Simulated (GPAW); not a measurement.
# Sn K ELNES/XANES of SnP (I4mm) from DFT, part 2 of 3

How does the Sn K edge of SnP (I4mm) move when the bonds are compressed or stretched?

GPAW 26.7.0; X-ray absorption from dipole matrix elements to empty bands, plane-wave PAW LDA.

So far. Step 2 (Ground state of the crystal): The mesh shows no gap, so the system is treated as a metal and the core electron is put at the Fermi level (neutral cell).

### Step 4. Spectrum with XCH, Sn atom 1

The holes are 5.4 Å apart. In GPAW the data set carries the hole's charge, so charge=0 means a charged cell and charge=-1 a neutral one. The excited electron is kept in the cell, where it fills the lowest empty states and screens the hole. After the field has converged, empty bands are computed with the density fixed and the dipole matrix elements are summed.

The absorber has 1 P at 2.55 Å and 4 P at 2.74 Å (distorted square pyramidal, site symmetry 4mm).

Contents of xas.py:

```python
import numpy as np
from ase import Atoms
from ase.parallel import parprint, paropen
from gpaw import GPAW, PW, FermiDirac, Mixer, MixerDif, setup_paths
from gpaw.test import gen
setup_paths.insert(0, '.')
gen('Sn', name='fch1s', xcname='LDA', corehole=(1, 0, 1), write_xml=True)
from gpaw.mpi import world
world.barrier()

atoms = Atoms('Sn4P4',
    cell=[[3.831, -3.831, 0],
     [-3.831, -3.831, 0],
     [0, 3.831, -5.963]],
    scaled_positions=[[0, 0, 0],
     [0.75, 0.25, 0.5],
     [0.5, 0.5, 0],
     [0.25, 0.75, 0.5],
     [0.786, 0.786, 0.572],
     [0.536, 0.036, 0.072],
     [0.286, 0.286, 0.572],
     [0.036, 0.536, 0.072]],
    pbc=True)
atoms.calc = calc = GPAW(legacy_gpaw=True, mode=PW(430), xc='LDA', setups={0: 'fch1s'},
    kpts={'size': (5, 5, 5), 'gamma': True}, occupations=FermiDirac(0.1),
    charge=-1, mixer=Mixer(0.1, 5, 50), maxiter=150,
    convergence={'density': 0.0001}, txt='scf.txt')
energy = atoms.get_potential_energy() + calc.get_reference_energy()
ef = calc.get_fermi_level()
out = dict(energy=energy, fermi=ef, forces=atoms.get_forces().tolist())
parprint(f'all-electron energy {energy:.4f} eV, Fermi level {ef:.4f} eV')
ev = np.array([[calc.get_eigenvalues(k, s) for k in range(len(calc.get_ibz_k_points()))] for s in range(calc.get_number_of_spins())])
out['homo'], out['lumo'], out['counts'] = ev[ev < ef].max(), ev[ev > ef].min(), sorted(set((ev < ef).sum((0, 2)).tolist()))
out['filled'] = (ev[:, 0] < ef).sum(1).tolist()

from ase.units import Ha
from gpaw.xas import dipole_matrix_elements
nb = int(calc.get_number_of_electrons() / 2) + 107
top, nb = nb, nb + 8 + nb // 12
nscf = calc.fixed_density(kpts={'size': (5, 5, 5), 'gamma': True}, nbands=nb,
    convergence={'bands': top, 'eigenstates': 1e-5}, maxiter=60, txt='nscf.txt')
cell = atoms.cell.array
ops = [cell.T @ U.T @ np.linalg.inv(cell.T) for U in nscf.wfs.kd.symmetry.op_scc]
E = np.arange(-6, 34, 0.1)
fwhm = np.interp(E, [4, 25], [8.49, 8.49])
Y, X, zero, highest = 0, 0, 1e9, 1e9
for spin in range(nscf.get_number_of_spins()):
    wfs = nscf.wfs
    A = dipole_matrix_elements(wfs.setups[0])
    eps = np.zeros((wfs.kd.nibzkpts, nb))
    d = np.zeros((3, A.shape[1], wfs.kd.nibzkpts, nb), complex)
    for kpt in wfs.kpt_u:
        if kpt.s == spin and 0 in kpt.P_ani:
            eps[kpt.k] = kpt.eps_n * Ha
            d[:, :, kpt.k] = (kpt.weight * wfs.nspins / 2) ** 0.5 * np.inner(A, kpt.P_ani[0])
    world.sum(eps)
    world.sum(d)
    T = np.einsum('amkn,bmkn->abkn', d, d.conj()).real
    T = sum(np.einsum('ai,ijkn,bj->abkn', R, T, R) for R in ops) / len(ops)
    empty = eps > ef
    zero, highest = min(zero, eps[empty].min()), min(highest, eps[:, top - 1].min())
    lines = [(eps, T, empty)] if spin == 0 else lines + [(eps, T, empty)]
for eps, T, empty in lines:
    f = np.einsum('aakn->akn', T).reshape(3, -1)
    x = eps.ravel() - zero
    w = np.interp(x, E, fwhm) / 2.35482
    g = np.exp(-0.5 * ((E[:, None] - x) / w) ** 2) / (w * (2 * np.pi) ** 0.5)
    Y = Y + (f * empty.ravel()) @ g.T
    X = X + (f * ~empty.ravel()) @ g.T
out.update(E=E.round(2).tolist(), xas=Y.tolist(), xes=X.tolist(), zero=zero, valid=highest - zero, nk=len(eps), nb=nb)
for i in range(0, len(E), 10):
    parprint(f'{E[i]:7.2f}', *(f'{v:10.3e}' for v in Y[:, i]))
import json
with paropen('out.json', 'w') as f:
    json.dump(out, f)
```

The run is started by

```sh
> OMP_NUM_THREADS=1 mpirun -n 2 gpaw python xas.py
```

Numbers of over 12 decimals in the logs are rounded to 6 here.

Log:

```text
Input parameters:
  charge: -1
  convergence: {density: 0.0001}
  kpts: {gamma: True,
         size: (5, 5, 5)}
  maxiter: 150
  mixer: {backend: pulay,
          beta: 0.1,
          method: separate,
          nmaxold: 5,
          weight: 50}
  mode: {ecut: 430.0,
         name: pw}
  occupations: {fixmagmom: False,
                name: fermi-dirac,
                width: 0.1}
  setups: {0: fch1s}

Initialize ...

[... PAW data sets ...]

Reference energy: -679288.252752  # eV

Spin-paired calculation

[... convergence settings ...]
Symmetries present (total): 8
  [... symmetry matrices ...]

125 k-points: 5 x 5 x 5 Monkhorst-Pack grid
18 k-points in the irreducible part of the Brillouin zone
       k-points in crystal coordinates                weights
   0:     0.00000000    0.00000000    0.00000000          1/125
   1:     0.00000000    0.00000000    0.20000000          2/125
   2:     0.00000000    0.00000000    0.40000000          2/125
   3:     0.20000000    0.00000000    0.00000000          8/125
   4:     0.20000000    0.00000000    0.20000000          8/125
   5:     0.20000000    0.00000000    0.40000000          4/125
   6:     0.20000000    0.20000000   -0.20000000          4/125
   7:     0.20000000    0.20000000    0.00000000          8/125
   8:     0.20000000    0.20000000    0.40000000          8/125
   9:     0.40000000    0.00000000   -0.20000000          4/125
          ...
  17:     0.40000000    0.40000000    0.40000000          8/125

Wave functions: Plane wave expansion
  Cutoff energy: 430.000 eV
  Number of coefficients (min, max): 3513, 3557
  Pulay-stress correction: 0.000000 eV/Ang^3 (de/decut=0.000000)
  Using FFTW library
  Wavefunction extrapolation:
    Improved wavefunction reuse through dual PAW basis

Occupation numbers: Fermi-Dirac:
  width: 0.1000  # eV

Eigensolver
   Davidson(niter=2)

Densities:
  Coarse grid: 35*35*35 grid
  Fine grid: 70*70*70 grid
  Total Charge: 0.000000

Density mixing:
  Method: separate
  Backend: pulay
  Linear mixing parameter: 0.1
  old densities: 5
  Width of damping distribution: 1.1
  Damping of long wavelength oscillations: 50

[... Hamiltonian set-up ...]
Number of atoms: 8
Number of atomic orbitals: 52
Number of bands in calculation: 51
Number of valence electrons: 77
Bands to converge: occupied

... initialized

Initializing position-dependent things.

Density initialized from atomic densities
Creating initial wave functions:
  51 bands from LCAO basis set

              Sn
        P         P
            Sn

              P
        Sn        Sn
            P

Atomic positions and initial magnetic moments

Positions:
   0 Sn     0.000000    0.000000    0.000000    ( 0.0000,  0.0000,  0.0000)
   1 Sn     1.915500   -1.915500   -2.981500    ( 0.0000,  0.0000,  0.0000)
   2 Sn     0.000000   -3.831000    0.000000    ( 0.0000,  0.0000,  0.0000)
   3 Sn    -1.915500   -1.915500   -2.981500    ( 0.0000,  0.0000,  0.0000)
   4 P      0.000000   -3.831000   -3.410836    ( 0.0000,  0.0000,  0.0000)
   5 P      1.915500   -1.915500   -0.429336    ( 0.0000,  0.0000,  0.0000)
   6 P     -0.000000    0.000000   -3.410836    ( 0.0000,  0.0000,  0.0000)
   7 P     -1.915500   -1.915500   -0.429336    ( 0.0000,  0.0000,  0.0000)

Unit cell:
           periodic     x           y           z      points  spacing
  1. axis:    yes    3.831000   -3.831000    0.000000    35     0.1409
  2. axis:    yes   -3.831000   -3.831000    0.000000    35     0.1409
  3. axis:    yes    0.000000    3.831000   -5.963000    35     0.1704

  Lengths:   5.417852   5.417852   7.087590
  Angles:  112.470453 112.470453  90.000000

Effective grid spacing dv^(1/3) = 0.1598

iter:   1   -53.410623
iter:   2   -52.582340   -1.39  -1.22
iter:   3   -51.879346   -1.95  -1.32
iter:   4   -51.778105   -2.36  -1.53
iter:   5   -51.748661   -2.88  -1.76
iter:   6   -51.735370   -3.56  -2.11
iter:   7   -51.733786c  -3.92  -2.65
iter:   8   -51.731094c  -4.61  -2.81
iter:   9   -51.730965c  -5.60  -3.15
iter:  10   -51.730964c  -5.24  -3.22
iter:  11   -51.730878c  -6.20  -3.55
iter:  12   -51.730882c  -6.18  -3.66
iter:  13   -51.730887c  -7.53c -3.87
iter:  14   -51.730875c  -8.11c -4.05c

Converged after 14 iterations.

Dipole moment: (0.000000, -3.204386, 14.948560) |e|*Ang

Energy contributions relative to reference atoms: (reference = -679288.252752)

Kinetic:        +60.078725
Potential:      -57.811247
External:        +0.000000
XC:             -54.115041
Entropy (-ST):   -0.095606
Local:           +0.164490
SIC:             +0.000000
--------------------------
Free energy:    -51.778678
Extrapolated:   -51.730875

Showing only first 2 kpts
 Kpt  Band  Eigenvalues  Occupancy
  0    36      5.65714    2.00000
  0    37      5.80344    2.00000
  0    38      6.46319    1.99991
  0    39      6.75143    1.99844

  1    36      5.42729    2.00000
  1    37      5.42729    2.00000
  1    38      5.73352    2.00000
[...]
Fermi level: 7.46712

No gap
No difference between direct/indirect transitions

Forces in eV/Ang:
  0 Sn    0.00000    0.00000   -0.21729
  1 Sn    0.00000    0.00000   -0.46425
  2 Sn    0.00000    0.00000   -0.12446
  3 Sn   -0.00000    0.00000   -0.46425
  4 P     0.00000    0.00000    0.06788
  5 P     0.00000   -0.00000    0.44198
  6 P     0.00000    0.00000    0.36424
  7 P    -0.00000    0.00000    0.44198
Scalar-relativistic atomic LDA calculation for Sn (Tin, Z=50)
Core hole in 1s state (1s occupation: 1.0)
750 radial gridpoints.
|------------------------------------------------|
|------------------------------------------------|
[... the atom generator's iteration count ...]

Energy contributions:
-------------------------
Kinetic:    +5276.056261
XC:          -143.890541
Potential: -10225.661103
-------------------------
Total:      -5093.495383

state      eigenvalue         ekin         rmax
-----------------------------------------------
1s^1.0 : -1088.196241  1367.904766        0.019
2s^2.0 :  -167.334963   290.036643        0.105
2p^6.0 :  -152.111082   277.465433        0.083
3s^2.0 :   -33.069662    83.401320        0.303
3p^6.0 :   -27.833859    78.099019        0.294
3d^10.0:   -19.332510    71.560928        0.244
4s^2.0 :    -5.688765    22.953194        0.727
4p^6.0 :    -4.044466    19.741147        0.763
4d^10.0:    -1.556882    13.630167        0.846
5s^2.0 :    -0.761474     3.525616        1.879
5p^2.0 :    -0.450294     2.286700        2.241
-----------------------------------------------
(units: Bohr and Hartree)

Generating PAW setup
Kinetic energy of the core from tauc = 5260.686108730145
Cutoffs:
rc(s)=2.270
rc(p)=2.400
rc(d)=2.240
rc(vbar)=2.250
rc(comp)=2.260
rc(nct)=2.400

Kinetic energy of the core states: 5128.129960
Charge: 1.0
Core electrons: 35.0
Valence electrons: 14.0
Pseudo-core charge: 0.221958
Shape function alpha=1.958
Pseudo-electron charge 6.372038
state    eigenvalue         norm
--------------------------------
5s(2) :    -0.761474     1.228420
*s    :     0.238526
5p(2) :    -0.450294     1.048618
*p    :     0.549706
4d(10):    -1.556882     0.159600
*d    :    -0.556882
--------------------------------

Diagonalizing with gridspacing h=0.050

state   all-electron     PAW
-------------------------------
5s:      -0.761474    -0.762236
5p:      -0.450294    -0.451667
4d:      -1.556882    -1.557625
*f:                   -0.025424
-------------------------------
<dir> UserWarning: Initial realspace grid (27,27,35) inconsistent with symmetries.
  warnings.warn(
<dir> UserWarning: Using symmetrized grid: (35,35,35).

  warnings.warn('Using symmetrized grid: ({},{},{}).\n'.format(*N_c))
<dir> UserWarning: Initial realspace grid (27,27,35) inconsistent with symmetries.
  warnings.warn(
<dir> UserWarning: Using symmetrized grid: (35,35,35).

  warnings.warn('Using symmetrized grid: ({},{},{}).\n'.format(*N_c))
all-electron energy -679339.9836 eV, Fermi level 7.4671 eV
[...]
31.00  1.424e-08  1.424e-08  1.325e-08
  32.00  1.405e-08  1.405e-08  1.229e-08
  33.00  1.360e-08  1.360e-08  1.126e-08
```

Elapsed: 3.7 min, on 2 MPI ranks of Arm Neoverse V1, shared host; peak memory 0.44 GiB; 7.4 min of CPU time.

The Sn K spectrum, Sn atom 1, excited-electron core hole (neutral cell) (energy from the lowest empty level; intensity scaled to a mean of 1 over the first 20 eV; polarised curves are means over the symmetry-equivalent atoms):

| E (eV) | isotropic | ε ⊥ c | ε ∥ c |
| --- | --- | --- | --- |
| -2.00 | 0.49 | 0.49 | 0.48 |
| -1.25 | 0.61 | 0.62 | 0.61 |
| -0.50 | 0.74 | 0.75 | 0.73 |
| 0.25 | 0.87 | 0.87 | 0.86 |
| 1.00 | 0.99 | 0.99 | 0.97 |
| 1.75 | 1.09 | 1.10 | 1.07 |
| 2.50 | 1.16 | 1.18 | 1.14 |
| 3.25 | 1.22 | 1.23 | 1.19 |
| 4.00 | 1.24 | 1.26 | 1.21 |
| 4.75 | 1.25 | 1.27 | 1.21 |
| 5.50 | 1.23 | 1.25 | 1.18 |
| 6.25 | 1.20 | 1.22 | 1.15 |
| 7.00 | 1.16 | 1.18 | 1.11 |
| 7.75 | 1.11 | 1.13 | 1.07 |
| 8.50 | 1.07 | 1.08 | 1.04 |
| 9.25 | 1.02 | 1.03 | 1.01 |
| 10.00 | 0.99 | 0.99 | 0.98 |
| 10.75 | 0.96 | 0.96 | 0.96 |
| 11.50 | 0.93 | 0.93 | 0.94 |
| 12.25 | 0.92 | 0.91 | 0.93 |
| 13.00 | 0.90 | 0.89 | 0.91 |
| 13.75 | 0.89 | 0.88 | 0.90 |
| 14.50 | 0.88 | 0.87 | 0.88 |
| 15.25 | 0.87 | 0.87 | 0.87 |
| 16.00 | 0.86 | 0.86 | 0.85 |
| 16.75 | 0.84 | 0.85 | 0.84 |
| 17.50 | 0.83 | 0.84 | 0.82 |
| 18.25 | 0.82 | 0.82 | 0.82 |
| 19.00 | 0.81 | 0.80 | 0.82 |
| 19.75 | 0.80 | 0.78 | 0.82 |
| 20.50 | 0.79 | 0.76 | 0.83 |
| 21.25 | 0.78 | 0.74 | 0.85 |
| 22.00 | 0.77 | 0.73 | 0.87 |
| 22.75 | 0.77 | 0.71 | 0.89 |
| 23.50 | 0.78 | 0.71 | 0.91 |
| 24.25 | 0.78 | 0.71 | 0.92 |
| 25.00 | 0.79 | 0.71 | 0.93 |
| 25.75 | 0.79 | 0.72 | 0.93 |
| 26.50 | 0.80 | 0.74 | 0.92 |
| 27.25 | 0.80 | 0.75 | 0.90 |
| 28.00 | 0.81 | 0.77 | 0.88 |
| 28.75 | 0.81 | 0.79 | 0.85 |
| 29.50 | 0.81 | 0.80 | 0.82 |
| 30.25 | 0.80 | 0.80 | 0.79 |

Main maxima below 26 eV (height): 4.4 eV (1.25). A K edge sees empty p states on the absorber.

The energy difference (zero at 29256 eV) isn't read as a photon energy: for so heavy an absorber the terms left out (the hole's spin, the functional's error) amount to tens of eV or more.

### Step 5. Supercell without a hole, the energy reference

The cell changes for the next run, so it gets a reference energy of its own.

The cell differs from the one that the last finished run ended in (a 5.418 → 5.471 Å, b 5.418 → 5.471 Å, c 7.088 → 7.158 Å).

Contents of scf.py:

```python
import numpy as np
from ase import Atoms
from ase.parallel import parprint, paropen
from gpaw import GPAW, PW, FermiDirac, Mixer, MixerDif, setup_paths
from gpaw.test import gen
setup_paths.insert(0, '.')
gen('Sn', name='nch1s', xcname='LDA', corehole=(1, 0, 0), write_xml=True)
from gpaw.mpi import world
world.barrier()

atoms = Atoms('Sn4P4',
    cell=[[3.86893316, -3.86893316, 0],
     [-3.86893316, -3.86893316, 0],
     [0, 3.86893316, -6.02204344]],
    scaled_positions=[[0, 0, 0],
     [0.75, 0.25, 0.5],
     [0.5, 0.5, 0],
     [0.25, 0.75, 0.5],
     [0.786, 0.786, 0.572],
     [0.536, 0.036, 0.072],
     [0.286, 0.286, 0.572],
     [0.036, 0.536, 0.072]],
    pbc=True)
atoms.calc = calc = GPAW(legacy_gpaw=True, mode=PW(430), xc='LDA', setups={0: 'nch1s'},
    kpts={'size': (5, 5, 5), 'gamma': True}, occupations=FermiDirac(0.1),
    charge=0, mixer=Mixer(0.1, 5, 50), maxiter=150,
    convergence={'density': 0.0001}, txt='scf.txt')
energy = atoms.get_potential_energy() + calc.get_reference_energy()
ef = calc.get_fermi_level()
out = dict(energy=energy, fermi=ef, forces=atoms.get_forces().tolist())
parprint(f'all-electron energy {energy:.4f} eV, Fermi level {ef:.4f} eV')
ev = np.array([[calc.get_eigenvalues(k, s) for k in range(len(calc.get_ibz_k_points()))] for s in range(calc.get_number_of_spins())])
out['homo'], out['lumo'], out['counts'] = ev[ev < ef].max(), ev[ev > ef].min(), sorted(set((ev < ef).sum((0, 2)).tolist()))
out['filled'] = (ev[:, 0] < ef).sum(1).tolist()
import json
with paropen('out.json', 'w') as f:
    json.dump(out, f)
```

The run is started by

```sh
> OMP_NUM_THREADS=1 mpirun -n 2 gpaw python scf.py
```

Log:

```text
Input parameters:
  convergence: {density: 0.0001}
  kpts: {gamma: True,
         size: (5, 5, 5)}
  maxiter: 150
  mixer: {backend: pulay,
          beta: 0.1,
          method: separate,
          nmaxold: 5,
          weight: 50}
  mode: {ecut: 430.0,
         name: pw}
  occupations: {fixmagmom: False,
                name: fermi-dirac,
                width: 0.1}
  setups: {0: nch1s}

Initialize ...

[...]
<dir> UserWarning: Initial realspace grid (27,27,35) inconsistent with symmetries.
  warnings.warn(
<dir> UserWarning: Using symmetrized grid: (35,35,35).

  warnings.warn('Using symmetrized grid: ({},{},{}).\n'.format(*N_c))
<dir> UserWarning: Initial realspace grid (27,27,35) inconsistent with symmetries.
  warnings.warn(
<dir> UserWarning: Using symmetrized grid: (35,35,35).

  warnings.warn('Using symmetrized grid: ({},{},{}).\n'.format(*N_c))
all-electron energy -708595.8116 eV, Fermi level 6.6675 eV
[key lines of the parts left out:]
Converged after 14 iterations.
Dipole moment: (0.000000, -3.074590, 15.049677) |e|*Ang
Free energy:    -43.067595
Fermi level: 6.66752
```

The job ended after 61 s (2 MPI ranks; peak memory 0.27 GiB; 2 min of CPU time).

Reference energy: -708595.812 eV with the cores included.

### Step 6. Spectrum with XCH, Sn atom 1

Shorter bonds are expected to push antibonding states and scattering resonances up, and longer ones down; the cell is scaled to test that.

Changed against the first core-hole run: volume scale from 1 to 1.03.

Edit xas.py of step 4 so:

```diff
@@ -11,5 +11,5 @@
 atoms = Atoms('Sn4P4',
-    cell=[[3.831, -3.831, 0],
-     [-3.831, -3.831, 0],
-     [0, 3.831, -5.963]],
+    cell=[[3.86893316, -3.86893316, 0],
+     [-3.86893316, -3.86893316, 0],
+     [0, 3.86893316, -6.02204344]],
     scaled_positions=[[0, 0, 0],
@@ -37,3 +37,3 @@
 from gpaw.xas import dipole_matrix_elements
-nb = int(calc.get_number_of_electrons() / 2) + 107
+nb = int(calc.get_number_of_electrons() / 2) + 110
 top, nb = nb, nb + 8 + nb // 12
```

The run is started by

```sh
> OMP_NUM_THREADS=1 mpirun -n 2 gpaw python xas.py
```

Log:

```text
Input parameters:
  charge: -1
  convergence: {density: 0.0001}
  kpts: {gamma: True,
         size: (5, 5, 5)}
  maxiter: 150
  mixer: {backend: pulay,
          beta: 0.1,
          method: separate,
          nmaxold: 5,
          weight: 50}
  mode: {ecut: 430.0,
         name: pw}
  occupations: {fixmagmom: False,
                name: fermi-dirac,
                width: 0.1}
  setups: {0: fch1s}

Initialize ...

[...]
warnings.warn('Using symmetrized grid: ({},{},{}).\n'.format(*N_c))
<dir> UserWarning: Initial realspace grid (27,27,35) inconsistent with symmetries.
  warnings.warn(
<dir> UserWarning: Using symmetrized grid: (35,35,35).

  warnings.warn('Using symmetrized grid: ({},{},{}).\n'.format(*N_c))
all-electron energy -679339.9246 eV, Fermi level 7.0528 eV
[...]
32.00  1.429e-08  1.429e-08  1.208e-08
  33.00  1.383e-08  1.383e-08  1.113e-08
[key lines of the parts left out:]
Converged after 14 iterations.
Dipole moment: (0.000000, -3.112958, 15.049274) |e|*Ang
Free energy:    -51.718074
Fermi level: 7.05282
```

Elapsed: 4.1 min, on 2 MPI ranks; peak memory 0.44 GiB.

| E (eV) | first run | this run |
| --- | --- | --- |
| -2.0 | 0.49 | 0.49 |
| -1.0 | 0.66 | 0.66 |
| 0.0 | 0.83 | 0.84 |
| 1.0 | 0.99 | 1.00 |
| 2.0 | 1.12 | 1.13 |
| 3.0 | 1.20 | 1.22 |
| 4.0 | 1.24 | 1.26 |
| 5.0 | 1.24 | 1.25 |
| 6.0 | 1.21 | 1.22 |
| 7.0 | 1.16 | 1.16 |
| 8.0 | 1.10 | 1.09 |
| 9.0 | 1.04 | 1.03 |
| 10.0 | 0.99 | 0.98 |
| 11.0 | 0.95 | 0.94 |
| 12.0 | 0.92 | 0.91 |
| 13.0 | 0.90 | 0.89 |
| 14.0 | 0.88 | 0.88 |
| 15.0 | 0.87 | 0.86 |
| 16.0 | 0.86 | 0.85 |
| 17.0 | 0.84 | 0.84 |
| 18.0 | 0.82 | 0.82 |
| 19.0 | 0.81 | 0.80 |
| 20.0 | 0.79 | 0.79 |
| 21.0 | 0.78 | 0.78 |
| 22.0 | 0.77 | 0.78 |
| 23.0 | 0.77 | 0.78 |
| 24.0 | 0.78 | 0.78 |
| 25.0 | 0.79 | 0.79 |
| 26.0 | 0.79 | 0.80 |
| 27.0 | 0.80 | 0.81 |
| 28.0 | 0.81 | 0.82 |
| 29.0 | 0.81 | 0.81 |
| 30.0 | 0.80 | 0.81 |

The scaled spectrum changes by 1 % r.m.s. The highest intensity below 24 eV stays at 4.4 eV.

The photon energy of the zero moves by -0.04 eV.

### Step 7. Reference energy of the supercell

The cell changes for the next run, so it gets a reference energy of its own.

The cell differs from the one that the last finished run ended in (a 5.471 → 5.524 Å, b 5.471 → 5.524 Å, c 7.158 → 7.227 Å).

Edit scf.py of step 5 so:

```diff
@@ -11,5 +11,5 @@
 atoms = Atoms('Sn4P4',
-    cell=[[3.86893316, -3.86893316, 0],
-     [-3.86893316, -3.86893316, 0],
-     [0, 3.86893316, -6.02204344]],
+    cell=[[3.90613672, -3.90613672, 0],
+     [-3.90613672, -3.90613672, 0],
+     [0, 3.90613672, -6.07995126]],
     scaled_positions=[[0, 0, 0],
```

The run is started by

```sh
> OMP_NUM_THREADS=1 mpirun -n 2 gpaw python scf.py
```

Log:

```text
Input parameters:
  convergence: {density: 0.0001}
  kpts: {gamma: True,
         size: (5, 5, 5)}
  maxiter: 150
  mixer: {backend: pulay,
          beta: 0.1,
          method: separate,
          nmaxold: 5,
          weight: 50}
  mode: {ecut: 430.0,
         name: pw}
  occupations: {fixmagmom: False,
                name: fermi-dirac,
                width: 0.1}
  setups: {0: nch1s}

Initialize ...

[...]
<dir> UserWarning: Initial realspace grid (27,27,35) inconsistent with symmetries.
  warnings.warn(
<dir> UserWarning: Using symmetrized grid: (35,35,35).

  warnings.warn('Using symmetrized grid: ({},{},{}).\n'.format(*N_c))
<dir> UserWarning: Initial realspace grid (27,27,35) inconsistent with symmetries.
  warnings.warn(
<dir> UserWarning: Using symmetrized grid: (35,35,35).

  warnings.warn('Using symmetrized grid: ({},{},{}).\n'.format(*N_c))
all-electron energy -708595.6496 eV, Fermi level 6.3072 eV
[key lines of the parts left out:]
Converged after 16 iterations.
Dipole moment: (0.000000, -2.978747, 15.140684) |e|*Ang
Free energy:    -42.908276
Fermi level: 6.30718
```

Run time: 70 s. Hardware: 2 MPI ranks; peak memory 0.27 GiB.

Reference energy: -708595.650 eV with the cores included.

[end of part 2 of 3]

[Banner, clock and machine lines of the logs are left out without a mark of their own.]

[Logs are printed without paths, hosts, clocks, repeated set-up lines and the standing remarks that a program may print on its own settings, such as how far it seeks lower states.]

[Hosts, paths, dates, database ids (printed as entryN), source tags and the programs' standing remarks are cut or masked in the printed files.]

[Lists of maxima count a maximum above −3 eV only where it reaches 4 % of the highest in the window and stands out from its surroundings by 2 % of it (1.5 % where it reaches 55 %); shoulders and weaker maxima are passed over, and of the rest the first, up to two pre-edge ones and the few strongest are named.]
